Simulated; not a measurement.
## SiO2 (P4_2/mnm): pressure against volume, fitted and tested on a withheld row

System: SiO2 (P4_2/mnm), 4 O and 2 Si in the cell. From the study “SiO2 (P4_2/mnm): zone-centre modes under pressure”.

Method: DFT PBE, scalar-relativistic, plane waves, PAW; PAW set soft_1. Settings shared by all rows: cutoff 420 eV. Only the zone centre was solved, so an instability at another wavevector cannot show here.

Each row is one cell with its response, relaxed at fixed volume as far as symmetry leaves anything free; energies are extrapolated to zero smearing, and E0 is that at rest; the axis is the Cartesian z axis of the cell; shape and atoms are relaxed in each cell where symmetry leaves them free.

Results; the value marked ? is withheld:

```csv
volume (Å³/atom),pressure (GPa)
7.2394,36.16
7.4003,27.12
7.5612,19.05
7.7221,?
7.8829,5.56
7.9634,2.68
8.0438,0.00
8.2047,-4.83
8.3656,-8.96
8.5265,-12.43
```

**Question.** Choose a law, fit it, and give the withheld pressure (volume = 7.7221 Å³/atom).

**Law.** The bulk modulus is B = −dP/d ln V, and it changes with volume, so the pressure is fitted as a parabola in u = ln(V/7.9634). In symbols, P = c0 + c1 u + c2 u², with pressure in GPa.

**Fit.** Least squares on 9 rows gives c0 = 2.6732, c1 = -275.267 and c2 = 795.394.

```csv
volume (Å³/atom),u,computed,fit,computed − fit
7.2394,-0.095318,36.16,36.138,0.022
7.4003,-0.073336,27.12,27.138,-0.018
7.5612,-0.051826,19.05,19.076,-0.026
7.8829,-0.01016,5.56,5.552,0.008
7.9634,0,2.68,2.673,0.007
8.0438,0.010046,0.00,-0.012,0.012
8.2047,0.029851,-4.83,-4.835,0.005
8.3656,0.049272,-8.96,-8.959,-0.001
8.5265,0.068323,-12.43,-12.421,-0.009
```

At V = 7.9634, where u = 0, the slope gives B = −dP/d ln V = 275 GPa. The fit crosses zero pressure at u = 0.01, V = 8.043 Å³/atom.

**Prediction.** At volume = 7.7221 Å³/atom, u = -0.03077, so the law predicts 11.896 GPa. The computed value is 11.89 GPa, within one unit of its last digit of the prediction. The row lies between fitted rows, so this is an interpolation. The miss is of the size of the rounding of the printed values.

Wall times in the study that this comes from, which may hold more runs than are used here (PBE, SiO2, 6 atoms, cutoff 420 eV), all on 4 threads of Intel Xeon Platinum 8259CL at 2.50GHz (Skylake/Cascade Lake), shared host:

| run | k-mesh | runs | wall time |
| --- | --- | --- | --- |
| cell relaxation | 6×6×8 | 1 | 6 s |
| cell relaxation | 8×8×8 | 10 | 2.7 to 12 s each |
| DFPT phonons and Raman tensors | 8×8×8 | 1 | 2 min |
| DFPT phonons | 8×8×8 | 9 | 49 to 58 s each |

[Logs are printed without paths, hosts, clocks, repeated set-up lines and the standing remarks that a program may print on its own settings, such as how far it seeks lower states.]

[Hosts, paths, dates, database ids (printed as entryN), source tags and the programs' standing remarks are cut or masked in the printed files.]
